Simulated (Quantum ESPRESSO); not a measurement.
# Angle-resolved view of the (111) face of fcc Al (8-atom slab), part 2 of 3

How far below the vacuum do the levels of the (111) face of fcc Al (8-atom slab) lie, and where along the normal do they sit?

What experiments report for this system:
- Work function, clean Al(111): 4.24 eV (quoted literature experimental value). Quoted in “Microstructure, Corrosion and Mechanical Properties of TiC Particles/Al-5Mg Composite Fillers for Tungsten Arc Welding of 5083 Aluminum Alloy”, 2019, pmc:6766326.

Quantum ESPRESSO 7.5; DFT, PBEsol, plane waves, ultrasoft GBRV pseudopotentials, scalar-relativistic.

So far: Set-up; Relaxation.

## (3) Self-consistent run

The self-consistent run comes first.

The input, scf.in:

```
&control
  calculation = 'scf'
  prefix = 'pes'
  outdir = './tmp'
  pseudo_dir = './pp'
  tprnfor = .true.
/
&system
  ibrav = 0
  nat = 8
  ntyp = 1
  ecutwfc = 40.0
  ecutrho = 200.0
  occupations = 'smearing'
  nbnd = 21
  smearing = 'fd'
  degauss = 0.00367
/
&electrons
  conv_thr = 4.8e-08
  mixing_beta = 0.3
  electron_maxstep = 120
  mixing_mode = 'local-TF'
/
ATOMIC_SPECIES
Al 26.9815 al_pbesol_v1.uspp.F.UPF
CELL_PARAMETERS angstrom
 2.863782690 0.000000000 0.000000000
 1.431891350 2.480107410 0.000000000
 0.000000000 0.000000000 30.367883900
ATOMIC_POSITIONS crystal
Al 0.000000000 0.000000000 0.765645370
Al 0.666666670 0.666666670 0.689324720
Al 0.333333330 0.333333330 0.614240800
Al 0.000000000 0.000000000 0.538499040
Al 0.666666670 0.666666670 0.461500960
Al 0.333333330 0.333333330 0.385759200
Al 0.000000000 0.000000000 0.310675280
Al 0.666666670 0.666666670 0.234354630
K_POINTS automatic
18 18 1 0 0 0
```

Command:

```console
OMP_NUM_THREADS=1 mpirun -n 4 pw.x -nk 4 -in scf.in > scf.out
```

The program printed:

```text
[banner, memory and clock lines left out]
Program PWSCF v.7.5 starts

          URL

     Message from routine setup:
     using ibrav=0 with symmetry is DISCOURAGED, use correct ibrav instead

     G-vector sticks info

     bravais-lattice index     =            0
     lattice parameter (alat)  =       5.4118  a.u.
     unit-cell volume          =    1455.5317 (a.u.)^3
     number of atoms/cell      =            8
     number of atomic types    =            1
     number of electrons       =        24.00
     number of Kohn-Sham states=           21
     kinetic-energy cutoff     =      40.0000  Ry
     charge density cutoff     =     200.0000  Ry
     scf convergence threshold =      4.8E-08
     mixing beta               =       0.3000
     number of iterations used =            8  local-TF  mixing
     Exchange-correlation= SLA  PW   PSX  PSC
                           (   1   4  10   8   0   0   0)

     celldm(1)=   5.411765  celldm(2)=   0.000000  celldm(3)=   0.000000
     celldm(4)=   0.000000  celldm(5)=   0.000000  celldm(6)=   0.000000

     crystal axes: (cart. coord. in units of alat)
               a(1) = (   1.000000   0.000000   0.000000 )
               a(2) = (   0.500000   0.866025   0.000000 )
               a(3) = (   0.000000   0.000000  10.604116 )

     reciprocal axes: (cart. coord. in units 2 pi/alat)
               b(1) = (  1.000000 -0.577351  0.000000 )
               b(2) = (  0.000000  1.154701  0.000000 )
               b(3) = (  0.000000  0.000000  0.094303 )

     PseudoPot. # 1 for Al read from file:
     ./pp/al_pbesol_v1.uspp.F.UPF
     Pseudo is Ultrasoft + core correction, Zval =  3.0
     Generated by new atomic code, or converted to UPF format
     Using radial grid of  893 points,  3 beta functions with:
                l(1) =   0
                l(2) =   1
                l(3) =   2
     Q(r) pseudized with  8 coefficients,  rinner =    0.900   0.900   0.900
                                                       0.900   0.900

     atomic species   valence    mass     pseudopotential
     Al                3.00    26.98150     Al( 1.00)

     12 Sym. Ops., with inversion, found ( 6 have fractional translation)

   Cartesian axes

     site n.     atom                  positions (alat units)
         1        Al     tau(   1) = (   0.0000000   0.0000000   8.1189923  )
         2        Al     tau(   2) = (   1.0000000   0.5773500   7.3096793  )
         3        Al     tau(   3) = (   0.5000000   0.2886750   6.5134807  )
         4        Al     tau(   4) = (   0.0000000   0.0000000   5.7103063  )
         5        Al     tau(   5) = (   1.0000000   0.5773500   4.8938097  )
         6        Al     tau(   6) = (   0.5000000   0.2886750   4.0906353  )
         7        Al     tau(   7) = (   0.0000000   0.0000000   3.2944367  )
         8        Al     tau(   8) = (   1.0000000   0.5773500   2.4851237  )

     number of k points=    37  Fermi-Dirac smearing, width (Ry)=  0.0037
                       cart. coord. in units 2pi/alat
        k(    1) = (   0.0000000   0.0000000   0.0000000), wk =   0.0061728
        k(    2) = (   0.0000000   0.0641501   0.0000000), wk =   0.0370370
        k(    3) = (   0.0000000   0.1283001   0.0000000), wk =   0.0370370
        k(    4) = (   0.0000000   0.1924502   0.0000000), wk =   0.0370370
        k(    5) = (   0.0000000   0.2566002   0.0000000), wk =   0.0370370
        k(    6) = (   0.0000000   0.3207503   0.0000000), wk =   0.0370370
        k(    7) = (   0.0000000   0.3849004   0.0000000), wk =   0.0370370
        k(    8) = (   0.0000000   0.4490504   0.0000000), wk =   0.0370370
        k(    9) = (   0.0000000   0.5132005   0.0000000), wk =   0.0370370
        k(   10) = (   0.0000000  -0.5773505   0.0000000), wk =   0.0185185
        k(   11) = (   0.0555556   0.0962251   0.0000000), wk =   0.0370370
        k(   12) = (   0.0555556   0.1603751   0.0000000), wk =   0.0740741
        k(   13) = (   0.0555556   0.2245252   0.0000000), wk =   0.0740741
        k(   14) = (   0.0555556   0.2886753   0.0000000), wk =   0.0740741
        k(   15) = (   0.0555556   0.3528253   0.0000000), wk =   0.0740741
        k(   16) = (   0.0555556   0.4169754   0.0000000), wk =   0.0740741
[...]
k(   30) = (   0.1666667  -0.6094256   0.0000000), wk =   0.0740741
        k(   31) = (   0.2222222   0.3849004   0.0000000), wk =   0.0370370
        k(   32) = (   0.2222222  -0.7056507   0.0000000), wk =   0.0740741
        k(   33) = (   0.2222222  -0.6415006   0.0000000), wk =   0.0740741
        k(   34) = (   0.2222222  -0.5773505   0.0000000), wk =   0.0370370
        k(   35) = (   0.2777778  -0.6735756   0.0000000), wk =   0.0370370
        k(   36) = (   0.2777778  -0.6094256   0.0000000), wk =   0.0740741
        k(   37) = (   0.3333333  -0.5773505   0.0000000), wk =   0.0123457

     Dense  grid:    69427 G-vectors     FFT dimensions: (  27,  27, 270)

     Smooth grid:    49551 G-vectors     FFT dimensions: (  24,  24, 240)

     Initial potential from superposition of free atoms

     starting charge      23.9812, renormalised to      24.0000

     negative rho (up, down):  9.919E-05 0.000E+00
     Starting wfcs are   32 randomized atomic wfcs

     per-process dynamical memory:    71.0 Mb

     Self-consistent Calculation

     iteration #  1     ecut=    40.00 Ry     beta= 0.30
     Davidson diagonalization with overlap
     ethr =  1.00E-02,  avg # of iterations =  4.1

     negative rho (up, down):  3.374E-06 0.000E+00

     total energy              =     -53.28394153 Ry
     estimated scf accuracy    <       0.79391208 Ry

     iteration #  2     ecut=    40.00 Ry     beta= 0.30
     Davidson diagonalization with overlap
     ethr =  3.31E-03,  avg # of iterations =  1.0

     total energy              =     -53.23619534 Ry
     estimated scf accuracy    <       0.49092857 Ry

     iteration #  3     ecut=    40.00 Ry     beta= 0.30
     Davidson diagonalization with overlap
     ethr =  2.05E-03,  avg # of iterations =  1.4

     total energy              =     -53.25359127 Ry
     estimated scf accuracy    <       0.01498592 Ry

     iteration #  4     ecut=    40.00 Ry     beta= 0.30
     Davidson diagonalization with overlap
     ethr =  6.24E-05,  avg # of iterations =  7.8

     negative rho (up, down):  5.533E-05 0.000E+00

     total energy              =     -53.25295243 Ry
     estimated scf accuracy    <       0.01070092 Ry

     iteration #  5     ecut=    40.00 Ry     beta= 0.30
     Davidson diagonalization with overlap
     ethr =  4.46E-05,  avg # of iterations =  2.2
[...]
iteration # 15     ecut=    40.00 Ry     beta= 0.30
     Davidson diagonalization with overlap
     ethr =  9.15E-10,  avg # of iterations =  1.4

     negative rho (up, down):  1.163E-04 0.000E+00

     total energy              =     -53.25136830 Ry
     estimated scf accuracy    <       0.00000011 Ry

     iteration # 16     ecut=    40.00 Ry     beta= 0.30
     Davidson diagonalization with overlap
     ethr =  4.48E-10,  avg # of iterations =  1.9

     negative rho (up, down):  1.224E-04 0.000E+00

     End of self-consistent calculation

          k = 0.0000 0.0000 0.0000 (  6343 PWs)   bands (ev):

    -7.8754  -7.6086  -7.0682  -6.4058  -5.5452  -4.5442  -3.2997  -1.8983
    -0.6419   1.0463   2.7460   4.3939   5.9038   7.0151   7.2684   8.7102
     8.7260  10.8869  10.8936  13.3861  13.4506

          k = 0.0000 0.0642 0.0000 (  6335 PWs)   bands (ev):

    -7.8011  -7.5345  -6.9943  -6.3321  -5.4719  -4.4713  -3.2273  -1.8260
    -0.5720   1.1159   2.8145   4.4611   5.9712   7.0845   7.3405   8.7737
     8.7931  10.9311  10.9516  12.2292  12.4601

          k = 0.0000 0.1283 0.0000 (  6305 PWs)   bands (ev):

    -7.5786  -7.3124  -6.7727  -6.1114  -5.2522  -4.2529  -3.0104  -1.6096
    -0.3624   1.3242   3.0187   4.6606   6.1690   7.2880   7.5542   8.9343
     8.9906  10.2363  10.4603  10.7167  11.1219

          k = 0.0000 0.1925 0.0000 (  6275 PWs)   bands (ev):

    -7.2084  -6.9428  -6.4042  -5.7443  -4.8868  -3.8898  -2.6499  -1.2505
    -0.0139   1.6687   3.3531   4.9795   6.4645   7.5501   7.8742   8.2861
     8.4204   8.7864   9.2959   9.4261   9.5713

          k = 0.0000 0.2566 0.0000 (  6241 PWs)   bands (ev):

    -6.6916  -6.4269  -5.8896  -5.2318  -4.3770  -3.3833  -2.1476  -0.7516
     0.4717   2.1419   3.7930   5.2958   6.1619   6.4634   6.8726   7.1885
     7.5075   8.1897   8.3038   8.4789   9.1738

          k = 0.0000 0.3208 0.0000 (  6223 PWs)   bands (ev):

    -6.0295  -5.7659  -5.2306  -4.5755  -3.7244  -2.7356  -1.5064  -0.1193
     1.0884   2.7032   3.9337   4.3948   4.8782   5.0913   5.6770   6.1919
     6.5108   7.3538   7.7335   8.5090   8.8280

          k = 0.0000 0.3849 0.0000 (  6214 PWs)   bands (ev):

    -5.2240  -4.9620  -4.4291  -3.7777  -2.9317  -1.9504  -0.7335   0.6224
     1.7814   2.4054   2.7131   3.2493   3.7930   4.0050   4.7234   5.3809
     5.6603   6.8238   6.9564   8.1273   8.4304

          k = 0.0000 0.4491 0.0000 (  6170 PWs)   bands (ev):

    -4.2776  -4.0176  -3.4880  -2.8418  -2.0038  -1.0370   0.1341   0.8577
     0.9796   1.3520   1.8964   2.4594   2.8767   3.1875   4.1073   4.5489
     5.2779   6.1860   6.6136   7.6968   7.8329

          k = 0.0000 0.5132 0.0000 (  6134 PWs)   bands (ev):

[...]
5.1824   5.5626   6.3132   7.1846   7.9003

          k = 0.0000-0.5774 0.0000 (  6148 PWs)   bands (ev):

[...]
4.9277   5.1275   6.5551   6.7950   8.1147

          k = 0.0556 0.0962 0.0000 (  6315 PWs)   bands (ev):

[...]
8.9224  10.9636  11.0146  11.2568  11.2691

          k = 0.0556 0.1604 0.0000 (  6288 PWs)   bands (ev):

[...]
9.1554   9.2889   9.6546   9.9189  10.3461

          k = 0.0556 0.2245 0.0000 (  6260 PWs)   bands (ev):

[...]
8.0157   8.2743   8.5130   9.2320   9.4022

          k = 0.0556 0.2887 0.0000 (  6230 PWs)   bands (ev):

[...]
7.3207   7.5069   8.2777   8.4782   8.8036

          k = 0.0556 0.3528 0.0000 (  6225 PWs)   bands (ev):

[...]
6.4243   6.7137   7.6439   7.9532   8.4634

          k = 0.0556 0.4170 0.0000 (  6205 PWs)   bands (ev):

[...]
5.7585   6.1003   7.1732   7.4143   7.9679

          k = 0.0556 0.4811 0.0000 (  6170 PWs)   bands (ev):

[...]
k = 0.0556-0.6094 0.0000 (  6159 PWs)   bands (ev):

[...]
k = 0.1111 0.1925 0.0000 (  6265 PWs)   bands (ev):

[...]
k = 0.1111 0.2566 0.0000 (  6245 PWs)   bands (ev):

[...]
k = 0.1111 0.3208 0.0000 (  6229 PWs)   bands (ev):

[...]
k = 0.1111 0.3849 0.0000 (  6217 PWs)   bands (ev):

[...]
k = 0.1111 0.4491 0.0000 (  6187 PWs)   bands (ev):

[...]
k = 0.1111-0.6415 0.0000 (  6181 PWs)   bands (ev):

[...]
k = 0.1111-0.5774 0.0000 (  6156 PWs)   bands (ev):

[...]
k = 0.1667 0.2887 0.0000 (  6245 PWs)   bands (ev):

[...]
k = 0.1667 0.3528 0.0000 (  6228 PWs)   bands (ev):

[...]
k = 0.1667 0.4170 0.0000 (  6202 PWs)   bands (ev):

[...]
k = 0.1667-0.6736 0.0000 (  6200 PWs)   bands (ev):

[...]
k = 0.1667-0.6094 0.0000 (  6190 PWs)   bands (ev):

[...]
4.2700   4.6746   5.1407   5.4062   5.9068

          k = 0.2222 0.3849 0.0000 (  6223 PWs)   bands (ev):

[...]
4.6592   5.0756   5.3341   5.6107   6.4475

          k = 0.2222-0.7057 0.0000 (  6213 PWs)   bands (ev):

[...]
4.0578   4.3484   4.8404   5.4324   5.5926

          k = 0.2222-0.6415 0.0000 (  6201 PWs)   bands (ev):

[...]
3.7767   4.3634   4.7806   4.8344   5.3292

          k = 0.2222-0.5774 0.0000 (  6190 PWs)   bands (ev):

    -1.1285  -1.1193  -0.8945  -0.8569  -0.4034  -0.3106   0.2155   0.2965
     0.8698   1.1735   1.9384   2.3532   2.6591   2.8178   3.1571   3.1906
     3.5384   4.2879   4.9456   5.1204   5.2061

          k = 0.2778-0.6736 0.0000 (  6220 PWs)   bands (ev):

    -2.4033  -2.1480  -1.6267  -0.9941  -0.1806   0.7301   1.3806   1.4089
     1.5944   1.6401   1.7478   2.0688   2.2052   2.7208   2.9574   3.4058
     3.9122   3.9748   4.6248   4.7152   5.0975

          k = 0.2778-0.6094 0.0000 (  6199 PWs)   bands (ev):

    -1.2640  -1.0132  -0.5022  -0.0110   0.1150   0.2663   0.7383   0.9087
     1.2546   1.2912   1.5097   1.7211   1.9742   2.2890   2.5918   2.9222
     3.6080   3.9580   4.6411   4.7615   4.8816

          k = 0.3333-0.5774 0.0000 (  6162 PWs)   bands (ev):

    -0.0730  -0.0730  -0.0584   0.1515   0.1515   0.2173   0.5891   0.7370
     0.7370   1.2477   1.2477   1.3502   1.8505   1.8505   2.4060   2.7248
     3.7340   3.7340   4.5525   4.6279   4.6279

     the Fermi energy is     3.2311 ev

!    total energy              =     -53.25136835 Ry
     estimated scf accuracy    <       0.00000003 Ry
     smearing contrib. (-TS)   =      -0.00204745 Ry
     internal energy E=F+TS    =     -53.24932090 Ry

     The total energy is F=E-TS. E is the sum of the following terms:
     one-electron contribution =    -399.49517776 Ry
     hartree contribution      =     207.67907949 Ry
     xc contribution           =     -33.87127224 Ry
     ewald contribution        =     172.43804962 Ry

     convergence has been achieved in  16 iterations

     negative rho (up, down):  1.224E-04 0.000E+00

     Forces acting on atoms (cartesian axes, Ry/au):

     atom    1 type  1   force =     0.00000000    0.00000000    0.00056241
     atom    2 type  1   force =    -0.00000000    0.00000000    0.00081988
     atom    3 type  1   force =    -0.00000000   -0.00000000   -0.00122495
     atom    4 type  1   force =     0.00000000    0.00000000   -0.00330242
     atom    5 type  1   force =     0.00000000   -0.00000000    0.00330242
     atom    6 type  1   force =     0.00000000   -0.00000000    0.00122495
     atom    7 type  1   force =    -0.00000000    0.00000000   -0.00081988
     atom    8 type  1   force =    -0.00000000   -0.00000000   -0.00056241

     Total force =     0.005176     Total SCF correction =     0.000260

     XML data file, charge density, pseudopotentials, collected wavefunctions

                                        0.00s GPU  (     775 calls)
```

Wall time 52 s (4 MPI ranks of Intel Xeon Platinum 8259CL at 2.50GHz (Skylake/Cascade Lake), shared host).

This step gave:

```
free energy  : -724.5218 eV
Fermi energy : 3.231 eV
```

## (4) Planar potential and vacuum level

pp.x writes the bare plus Hartree potential and average.x takes its planar mean, whose flat part in the vacuum is the vacuum level.

The input, pp.in:

```
&inputpp
  prefix = 'pes'
  outdir = './tmp'
  filplot = 'v.dat'
  plot_num = 11
/
```

The input, average.in:

```
1
v.dat
1.0
400
3
3.779
```

Command:

```console
OMP_NUM_THREADS=1 pp.x -in pp.in > pp.out
OMP_NUM_THREADS=1 average.x < average.in > average.out
```

The program printed:

```text
[banner, memory and clock lines left out]
Program POST-PROC v.7.5 starts

          URL

     ./tmp/pes.save/

     IMPORTANT: XC functional enforced from input :
     Exchange-correlation= PBESOL
                           (   1   4  10   8   0   0   0)
     Any further DFT definition will be discarded
     Please, verify this is what you really want

     G-vector sticks info

     negative rho (up, down):  1.224E-04 0.000E+00

     Calling punch_plot, plot_num =  11
     Writing data to file  v.dat
     Message from routine chdens:
     namelist plot not found or invalid, exiting
```

Wall time 2.7 s (1 MPI rank).

This step gave:

* work function, upper face: 4.136 eV
* work function, lower face: 4.136 eV

The planar mean, electrostatic potential oscillates, so the rows of the table below give means over windows of 2.28 Å about each position, cut where the curve ends. Its maxima inside the range that stand out by 2 % of the span (Å: eV): 8.3: -0.519, 10.6: -0.728, 12.8: -0.639, 15.2: -0.409, 17.5: -0.639, 19.8: -0.728, 22.1: -0.519. Its minima: 7.1: -13.7, 9.4: -13.8, 11.7: -13.8, 14.0: -13.8, 16.3: -13.8, 18.7: -13.8, 21.0: -13.8, 23.2: -13.7.

From the Fermi level. Table of planar mean, electrostatic potential by z; means over each step:

```tsv
z (Å)	planar mean, electrostatic potential (eV)
1.14	4.14
3.42	4.12
5.70	0.409
7.98	-6.57
10.26	-6.82
12.54	-6.69
14.82	-6.49
17.10	-6.70
19.38	-6.81
21.66	-6.63
23.94	-4.74
26.22	4.04
28.50	4.14
```

[end of part 2 of 3]

[Logs are printed without paths, hosts, clocks, repeated set-up lines and the standing remarks that a program may print on its own settings, such as how far it seeks lower states.]

[Hosts, paths, dates, database ids (printed as entryN), source tags and the programs' standing remarks are cut or masked in the printed files.]

[Maps of the electrostatic potential energy from the unnamed code leave out the sawtooth potential of an applied field or a dipole correction, so their vacuum need not be flat; work functions include it.]
